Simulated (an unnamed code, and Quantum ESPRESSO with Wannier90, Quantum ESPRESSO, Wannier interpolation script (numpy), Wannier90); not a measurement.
# CaCd: Hall conductivities by two programs

The same cell of CaCd goes through two programs. Which numbers are robust?

Calculated with the unnamed code, and Quantum ESPRESSO with Wannier90; PBE, plane waves, spinors with spin–orbit coupling; Wannier interpolation.

### Step 1. Starting point

It takes space group Pm-3m (No. 221, cubic). Conventional cell: a = 3.809 Å, b = 3.809 Å, c = 3.809 Å, α = 90.00°, β = 90.00°, γ = 90.00°. Nearest to Ca lie 8 Cd at 3.30 Å. Cd has 8 Ca at 3.30 Å nearest. Farther neighbours are not listed.

The cell is taken from the Materials Project. The cell comes from a database of computed structures and need not be a phase that has been made.

### Step 2. SCF on spinors, the unnamed code

A spin Hall current needs spin–orbit coupling here, so the states are spinors from the start. The run fixes the density and the energy scale for the windows of the Wannier step. A path through the zone is solved too, as a test for the model.

Contents of input.yaml:

```yaml
crystal:
  lattice:
    - [3.80926031, 0.0, 0.0]
    - [0.0, 3.80926031, 0.0]
    - [0.0, 0.0, 3.80926031]
  atoms:
    - { symbol: Ca, position: [0.0, 0.0, 0.0] }
    - { symbol: Cd, position: [0.5, 0.5, 0.5] }
kpoints:
  mp_grid: { grid: [6, 6, 6] }
  band_path:
    path:
      - [0.0, 0.0, 0.0]
      - [0.0, 0.5, 0.0]
      - [0.5, 0.5, 0.0]
      - [0.0, 0.0, 0.0]
      - [0.5, 0.5, 0.5]
      - [0.0, 0.5, 0.0]
    npoints: 15
scf:
  occupations: { method: fermi_dirac, width: 0.05 }
  n_extra_bands: 24
  max_iter: 120
hamiltonian:
  xc: pbe
magnetization:
  noncollinear: true
  spin_orbit: true
output:
  write_bands: true
  eigenvalues: true
checkpoint:
  write: ck
```

Launch:

```console
$ dft run input.yaml --threads 2 --pin off --max-ram 6144MiB --backend cpu --events-out ev --progress --plain --runs-dir out
```

Numbers of over 12 decimals in the logs are rounded to 6 here.

Output:

```text
scf.n_extra_bands = 24 over 30 filled bands (N_el = 30.0): the run solves 54 bands
Engine: dft, aarch64-unknown-linux-gnu
Pseudopotentials: kind: paw_fr
Pseudopotential: Ca, paw_fr, valence charge 10, recommended cutoff 420 eV (normal), Ca.paw#standard-fr
Pseudopotential: Cd, paw_fr, valence charge 20, recommended cutoff 420 eV (normal), Cd.paw#standard-fr
Functional definition: PBE
[...]
k-point 0: bands = [... 26 lower, 3.2415, 3.2415, 11.0090, 11.0090, 11.0090, 11.0090, 13.5399, 13.5399, ... 20 higher]
  k-point 1: bands = [... 26 lower, 3.5663, 3.5663, 10.3174, 10.3174, 11.0670, 11.0670, 12.6649, 12.6649, ... 20 higher]
  k-point 2: bands = [... 26 lower, 4.5120, 4.5120, 8.3561, 8.3561, 11.1935, 11.1935, 11.9988, 11.9988, ... 20 higher]
  k-point 19: bands = [... 26 lower, 8.7835, 8.7835, 8.9783, 8.9783, 8.9783, 8.9783, 9.5179, 9.5179, ... 20 higher]
[key lines of the parts left out:]
SCF converged after 8 iterations
Magnetization: |M| = 0.0000 μB,  M = (+0.0000, +0.0000, +0.0000) μB
Free energy (F): -10074.746485 eV
Fermi energy:    9.470735 eV
```

Run time: 16 s. Hardware: 2 threads of Arm Neoverse V2, shared host; peak memory 0.54 GiB; 32 s of CPU time.

This step gave:

| Quantity | Value |
| --- | --- |
| Fermi energy | 9.471 eV |

The run, held to time reversal, converged; its Fermi energy lies at 9.47 eV on this program's zero.

### Step 3. Wannier functions

The dense sums are done on a tight-binding model made from this coarse mesh. The frozen window covers the Fermi energy, where the model has to be best; the outer window reaches high to give the trial orbitals states to project on.

Trial orbitals: Ca 4s, Ca 4p, Ca 3d, Cd 5s, Cd 5p and Cd 4d (36 spinor functions). The windows are counted from the Fermi energy of the run before: outer to 27.2 eV above it, frozen to 3.0 eV.

input.yaml, the sections that differ from step 2:

```yaml
kpoints:
  mp_grid: { grid: [6, 6, 6] }
checkpoint:
  read: ck
output:
  wannier:
    kmesh: [4, 4, 4]
    projections:
      - { species: Ca, l: s, shell: 4 }
      - { species: Ca, l: p, shell: 4 }
      - { species: Ca, l: d, shell: 3 }
      - { species: Cd, l: s, shell: 5 }
      - { species: Cd, l: p, shell: 5 }
      - { species: Cd, l: d, shell: 4 }
    seedname: w
    disentanglement: { window: [0.36, 36.69], frozen_window: [0.36, 12.47] }
# crystal, scf, hamiltonian, magnetization: as in step 2
```

Output:

```text
Ca: the file doesn't list 3d, so it is added from the neutral free atom; the dataset's partial waves leave at most 8.5e-3 of an orbital's norm unspanned inside its sphere
Ca: the file doesn't list 4p, so it is added from the neutral free atom; the dataset's partial waves leave at most 1.1e-3 of an orbital's norm unspanned inside its sphere
[...]
k-point 0: bands = [... 26 lower, 3.2416, 3.2416, 11.0090, 11.0090, 11.0090, 11.0090, 13.5399, 13.5399, ... 20 higher]
  k-point 1: bands = [... 26 lower, 3.5663, 3.5663, 10.3174, 10.3174, 11.0669, 11.0669, 12.6649, 12.6649, ... 20 higher]
  k-point 2: bands = [... 26 lower, 4.5120, 4.5120, 8.3561, 8.3561, 11.1934, 11.1934, 11.9988, 11.9988, ... 20 higher]
  k-point 19: bands = [... 26 lower, 8.7835, 8.7835, 8.9783, 8.9783, 8.9783, 8.9783, 9.5179, 9.5179, ... 20 higher]
[key lines of the parts left out:]
SCF converged after 2 iterations
Magnetization: |M| = 0.0000 μB,  M = (+0.0000, +0.0000, +0.0000) μB
Free energy (F): -10074.746485 eV
Fermi energy:    9.470731 eV
```

The job ended after 30 s (2 threads; peak memory 0.81 GiB; 59 s of CPU time).

The run warns that some states missed the solver's threshold; the test on the path below shows whether that reached the model.

The run wrote the overlaps, projections and energies for the next step.

### Step 4. Berry-phase sums

The spin Berry curvature peaks sharply where spin–orbit coupling splits states near the Fermi energy, so the sum is repeated on finer meshes, and a temperature smooths the occupation step.

A script picks the subspace from the projections, lowers the spread by a short descent, and takes spin and orbital operators from the orthonormalised projections. Pairs of states closer than 0.02 eV are damped in the spin and orbital sums (the key broadening serves the optics alone). Meshes are rounded to multiples of the Wannier mesh, and the results are averaged over the point group, which imposes its zeros and equalities. The tops of the windows are set anew from the energies on the Wannier mesh. 

Contents of berry.in:

```
seed = w
model = projections
fermi_energy = 9.47073
temperature = 100
threads = 2
electrons = 14
meshes = 24 24 24  56 56 56  84 84 84
reduce_mesh = true
outer_window = 0.36 35.69
frozen_window = 0.36 12.47
subspace_iterations = 15
spread_steps = 150
start = atomic
broadening = 0.1
bands_file = bands.tsv
path = 0 0 0  0 0.5 0  0.5 0.5 0  0 0 0  0.5 0.5 0.5  0 0.5 0
check_window = 1.5
```

Launch:

```console
$ python berry.py berry.in
```

Output:

```text
Wannier interpolation of Berry-phase quantities

 bands 88, functions 36, k-points 64 (4 4 4), neighbours 6
 states in the outer window: 60 to 70; frozen: 16 to 22
 subspace: Omega_I = 35.8947 A^2 after 15 iterations; least singular value of the projections 1.14e-01; spread descent 42 steps; share on the trial orbitals 0.9898
 total spread 59.1518 A^2
   n      centre (A)                     spread (A^2)
   1    0.0000    0.0000    0.0000     2.2452
   2    0.0000    0.0000    0.0000     2.2452
   3    0.0000    0.0000    0.0000     2.8806
   4    0.0000    0.0000    0.0000     2.8806
   5    0.0000    0.0000    0.0000     2.8806
   6    0.0000    0.0000    0.0000     2.8806
[...]
sums are averaged over 96 operations of the point group (48 with time reversal)
 Fermi level of the model for 14 electrons at 100 K: 9.4476 eV (-23 meV from the typed one)

 bands on the path within 1.5 eV of the Fermi level: miss against the run's own, r.m.s. 26.4 meV, largest 79 meV (446 levels)
 model ready after 11 s

 anomalous Hall conductivity at the Fermi level (S/cm)
   mesh            T = 0: yz          zx          xy    |  T: yz          zx          xy       seconds   points summed
   24   24   24          0.0         0.0         0.0  |         0.0         0.0         0.0      16.6     13824
   56   56   56          0.0         0.0         0.0  |         0.0         0.0         0.0       9.8      7680
   84   84   84          0.0         0.0         0.0  |         0.0         0.0         0.0      21.8     18304
 mesh 24 24 24: spin Hall z:xy x:yz y:zx     110.8     110.8     110.8; orbital     962.3     962.3     962.3; Nernst   0.000   0.000   0.000
 mesh 56 56 56: spin Hall z:xy x:yz y:zx     124.4     124.4     124.4; orbital     952.4     952.4     952.4; Nernst   0.000   0.000   0.000
 mesh 84 84 84: spin Hall z:xy x:yz y:zx     117.1     117.1     117.1; orbital     958.3     958.3     958.3; Nernst   0.000   0.000   0.000
 largest part removed by the averaging on the shifted mesh 24 24 24 (noise of model and mesh): ahc 0, shc 10, ohc 116

 at the Fermi level, T = 100 K: states below 14.001, density of states 1.281 /eV a cell
[...]
plasma energies xx yy zz (eV):    6.029    6.029    6.029
[...]
spin Hall conductivity ((hbar/e) S/cm); rows current, columns field
   x         0.0        0.0        0.0
             0.0        0.0      117.1
             0.0     -117.1        0.0
   y         0.0        0.0     -117.1
             0.0        0.0        0.0
           117.1        0.0        0.0
   z         0.0      117.1        0.0
          -117.1        0.0        0.0
             0.0        0.0        0.0
 orbital (atom-centred) Hall conductivity ((hbar/e) S/cm); rows current, columns field
   x         0.0        0.0        0.0
             0.0        0.0      958.3
             0.0     -958.3        0.0
   y         0.0        0.0     -958.3
             0.0        0.0        0.0
           958.3        0.0        0.0
   z         0.0      958.3        0.0
          -958.3        0.0        0.0
             0.0        0.0        0.0
[...]
done after 59 s
```

Run time: 59 s. Hardware: 2 threads; peak memory 0.33 GiB; 1.9 min of CPU time.

Counting electrons on the dense mesh moves the Fermi energy by -23 meV from the typed one; the mesh and smearing of the self-consistent run and the miss of the model all enter. All sums of the script use the moved value.

The model follows the run's bands within 1.5 eV of the Fermi energy to 26 meV r.m.s. and 79 meV at worst, inside the 50 and 400 meV that were set as limits.

On the meshes from coarse to fine the spin Hall component z:xy at 100 K reads 111, 124 and 117 (hbar/e) S/cm. The last step changes it by about 6 %.

T = 100 K, mesh [84, 84, 84]. Table of spin Hall conductivity, z:xy = x:yz = y:zx by shift of the Fermi energy, zero at the neutral filling:

shift of the Fermi energy (eV), spin Hall conductivity, z:xy = x:yz = y:zx ((hbar/e) S/cm) and a bar from the least value:
```
    -1.50         11 ####################
    -1.40         12 ####################
    -1.35         13 ####################
    -1.25         14 ####################
    -1.20         15 #####################
    -1.10         17 #####################
    -1.00         20 #####################
    -0.95         22 #####################
    -0.85         28 ######################
    -0.75         38 #######################
    -0.70         45 #######################
    -0.60         37 #######################
    -0.55         50 ########################
    -0.45       -170 ####
    -0.35       -212 
    -0.30        -57 ##############
    -0.20         78 ##########################
    -0.10        109 #############################
    -0.05        115 ##############################
     0.00        117 ##############################
     0.05        118 ##############################
     0.10        119 ##############################
     0.20        117 ##############################
     0.30        114 ##############################
     0.35        112 #############################
     0.45        110 #############################
     0.55        102 ############################
     0.60         93 ############################
     0.70         78 ##########################
     0.75         48 ########################
     0.85         19 #####################
     0.95         -8 ##################
     1.00        -17 ##################
     1.10        -35 ################
     1.20        -46 ###############
     1.25        -51 ###############
     1.35        -59 ##############
     1.40        -59 ##############
     1.50        -49 ###############
```

### Step 5. Self-consistent run, Quantum ESPRESSO

The second program starts from the same cell.

Contents of scf.in:

```
&control
  calculation = 'scf', prefix = 'w', outdir = './tmp', pseudo_dir = './pseudo'
/
&system
  ibrav = 0, nat = 2, ntyp = 2
  ecutwfc = 87
  occupations = 'smearing', smearing = 'fd', degauss = 0.003675
  nbnd = 55
  noncolin = .true., lspinorb = .true.
/
&electrons
  conv_thr = 1e-09, mixing_beta = 0.4, mixing_mode = 'plain', electron_maxstep = 100
/
CELL_PARAMETERS angstrom
 3.80926031 0.00000000 0.00000000
 0.00000000 3.80926031 0.00000000
 0.00000000 0.00000000 3.80926031
ATOMIC_SPECIES
 Ca 1.0 Ca.upf
 Cd 1.0 Cd.upf
ATOMIC_POSITIONS crystal
 Ca 0.00000000 0.00000000 0.00000000
 Cd 0.50000000 0.50000000 0.50000000
K_POINTS automatic
 6 6 6 0 0 0
```

Launch:

```console
$ OMP_NUM_THREADS=1 mpirun -n 2 pw.x -nk 2 -in scf.in > scf.out
```

Output:

```text
[excerpt: banner, timings and solver notes left out]
Program PWSCF v.7.5 starts
     bravais-lattice index     =            0
     lattice parameter (alat)  =       7.1985  a.u.
     unit-cell volume          =     373.0084 (a.u.)^3
     number of atoms/cell      =            2
     number of atomic types    =            2
     number of electrons       =        30.00
     number of Kohn-Sham states=           55
[...]
Called by electrons:
     Called by c_bands:
     Called by *egterg:
     Called by h_psi:
     General routines
     Parallel routines
=------------------------------------------------------------------------------=
   JOB DONE.
=------------------------------------------------------------------------------=
=------------------------------------------------------------------------------=
   JOB DONE.
=------------------------------------------------------------------------------=
[key lines of the parts left out:]
!    total energy              =    -428.08016466 Ry
the Fermi energy is     9.5813 ev
convergence has been achieved in  10 iterations
```

Read from the output:

| Quantity | Value |
| --- | --- |
| Fermi energy | 9.581 eV |

The run, held to time reversal, converged; its Fermi energy lies at 9.58 eV on this program's zero.

### Step 6. States on the Wannier mesh

This interface needs every point of a uniform mesh, without symmetry, and many empty states for the outer window.

Contents of nscf.in:

```
&control
  calculation = 'nscf', prefix = 'w', outdir = './tmp', pseudo_dir = './pseudo', verbosity = 'low'
/
&system
  ibrav = 0, nat = 2, ntyp = 2
  ecutwfc = 87
  occupations = 'smearing', smearing = 'fd', degauss = 0.003675
  nbnd = 90
  noncolin = .true., lspinorb = .true.
  nosym = .true., noinv = .true.
/
&electrons
  conv_thr = 1e-09, mixing_beta = 0.4, mixing_mode = 'plain', electron_maxstep = 100, diago_full_acc = .true.
/
CELL_PARAMETERS angstrom
 3.80926031 0.00000000 0.00000000
 0.00000000 3.80926031 0.00000000
 0.00000000 0.00000000 3.80926031
ATOMIC_SPECIES
 Ca 1.0 Ca.upf
 Cd 1.0 Cd.upf
ATOMIC_POSITIONS crystal
 Ca 0.00000000 0.00000000 0.00000000
 Cd 0.50000000 0.50000000 0.50000000
K_POINTS crystal
64
 0.0000000000 0.0000000000 0.0000000000 0.01562500
 0.0000000000 0.0000000000 0.2500000000 0.01562500
 0.0000000000 0.0000000000 0.5000000000 0.01562500
 ... (the rest of the uniform mesh)
```

Launch:

```console
$ OMP_NUM_THREADS=1 mpirun -n 2 pw.x -nk 2 -in nscf.in > nscf.out
```

Output:

```text
[excerpt: banner, timings and solver notes left out]
[banner, memory and clock lines left out]
     bravais-lattice index     =            0
     lattice parameter (alat)  =       7.1985  a.u.
     unit-cell volume          =     373.0084 (a.u.)^3
     number of atoms/cell      =            2
     number of atomic types    =            2
     number of electrons       =        30.00
     number of Kohn-Sham states=           90
     kinetic-energy cutoff     =      87.0000  Ry
     charge density cutoff     =     348.0000  Ry
[...]
24.9114  24.9114  26.4966  26.4966  27.9540  27.9540  28.0176  28.0176
    28.6247  28.6247  28.7017  28.7017  29.7569  29.7569  32.2014  32.2014
    33.8274  33.8274  33.8583  33.8583  36.3535  36.3535  36.4097  36.4097
    38.1988  38.1988  38.3653  38.3653  38.4953  38.4953  39.0886  39.0886
    39.0917  39.0917
     the Fermi energy is     9.9120 ev
     (compare with:     9.5813 eV, computed in scf)
     XML data file, pseudopotentials, collected wavefunctions
```

### Step 7. Overlaps, projections and spin matrices

Overlaps between neighbouring points give spreads and the position operator; the spin matrices serve the spin current.

Contents of pw2wan.in:

```
&inputpp
  outdir = './tmp', prefix = 'w', seedname = 'w'
  write_mmn = .true., write_amn = .true., write_spn = .true., spn_formatted = .true.
/
```

Launch:

```console
$ OMP_NUM_THREADS=1 mpirun -n 2 pw2wannier90.x -in pw2wan.in > pw2wannier90.out
```

Output:

```text
[excerpt: banner, timings and solver notes left out]
[banner, memory and clock lines left out]
     Reading nscf_save data
     ./tmp/w.save/
     IMPORTANT: XC functional enforced from input :
     Exchange-correlation= PBE
                           (   1   4   3   4   0   0   0)
     Any further DFT definition will be discarded
     Please, verify this is what you really want
     Reading collected, re-writing distributed wavefunctions
      Spin CASE ( non-collinear )
  Wannier mode is: standalone
  -----------------
  *** Reading nnkp
  -----------------
[...]
0.000000    0.000000    0.000000  1  1  1    1.000000
[... cut ...]
  *** Compute  A projections
  Number of local k points =       64
  AMN calculated
  ---------------
  *** Compute  M
  ---------------
  Number of local k points =       64
  MMN calculated
  ------------------
  *** Compute  Spin
  ------------------
  Number of local k points =       64
  SPIN calculated
  *** Orbital terms are not computed
  *** SHC terms are not computed
  ----------------
  *** Write bands
  ----------------
  *** Plot info is not printed
  *** Parity info is not printed
  ------------
  *** Stop pp
  ------------
     Internal routines:
     Internal routines:
```

### Step 8. Subspace and localisation

Wannier90 first disentangles the subspace, then fixes the gauge.

Contents of w.win:

```
num_wann = 36
num_bands = 74
exclude_bands = 1-16
dis_win_max = 37.52
dis_froz_max = 12.58
dis_num_iter = 200
dis_conv_tol = 1e-7
dis_mix_ratio = 0.8
num_iter = 200
conv_tol = 1e-6
conv_window = 4
num_print_cycles = 50
guiding_centres = true
spinors = true
spn_formatted = true
write_u_matrices = true
begin projections
f=0.000000,0.000000,0.000000:s;p;d
f=0.500000,0.500000,0.500000:s;p;d
end projections
begin unit_cell_cart
ang
 3.80926031 0.00000000 0.00000000
 0.00000000 3.80926031 0.00000000
 0.00000000 0.00000000 3.80926031
end unit_cell_cart
begin atoms_frac
Ca 0.00000000 0.00000000 0.00000000
Cd 0.50000000 0.50000000 0.50000000
end atoms_frac
mp_grid = 4 4 4
begin kpoints
 0.0000000000 0.0000000000 0.0000000000
 0.0000000000 0.0000000000 0.2500000000
 0.0000000000 0.0000000000 0.5000000000
 ... (the rest of the uniform mesh)
end kpoints
```

Launch:

```console
$ OMP_NUM_THREADS=1 mpirun -n 2 wannier90.x w > wannier90.out
```

Output:

```text
[excerpt: banners, tables of k-points and intermediate centres left out]
                                    SYSTEM
                                    ------
                              Lattice Vectors (Ang)
                    a_1     3.809260   0.000000   0.000000
                    a_2     0.000000   3.809260   0.000000
                    a_3     0.000000   0.000000   3.809260
                   Unit Cell Volume:      55.27414  (Ang^3)
                        Reciprocal-Space Vectors (Ang^-1)
                    b_1     1.649450   0.000000   0.000000
[...]
 All done: wannier90 exiting
```

Numbers from this step:

- gauge-invariant spread: 35.13 Å²
- diagonal spread: 0.003739 Å²
- off-diagonal spread: 8.948 Å²
- total spread: 44.08 Å²

Interpolated by postw90 (geninterp) along a path through the zone, the model misses the run's bands near the Fermi energy by 16 meV r.m.s. (57 meV at most).

(Continued in part 2 of 2.)

[Logs and program files are shortened in this print: banners, set-up blocks, solver, clock and traceback lines can be left out without a mark of their own.]

[Logs are printed without paths, hosts, clocks, repeated set-up lines and the standing remarks that a program may print on its own settings, such as how far it seeks lower states.]

[Hosts, paths, dates, database ids (printed as entryN), source tags and the programs' standing remarks are cut or masked in the printed files.]

[Where a cell is said to come from a database of computed structures, the database is the Materials Project.]

[Lattice constants of own cells that a recipe calls measured were typed without a cited source.]
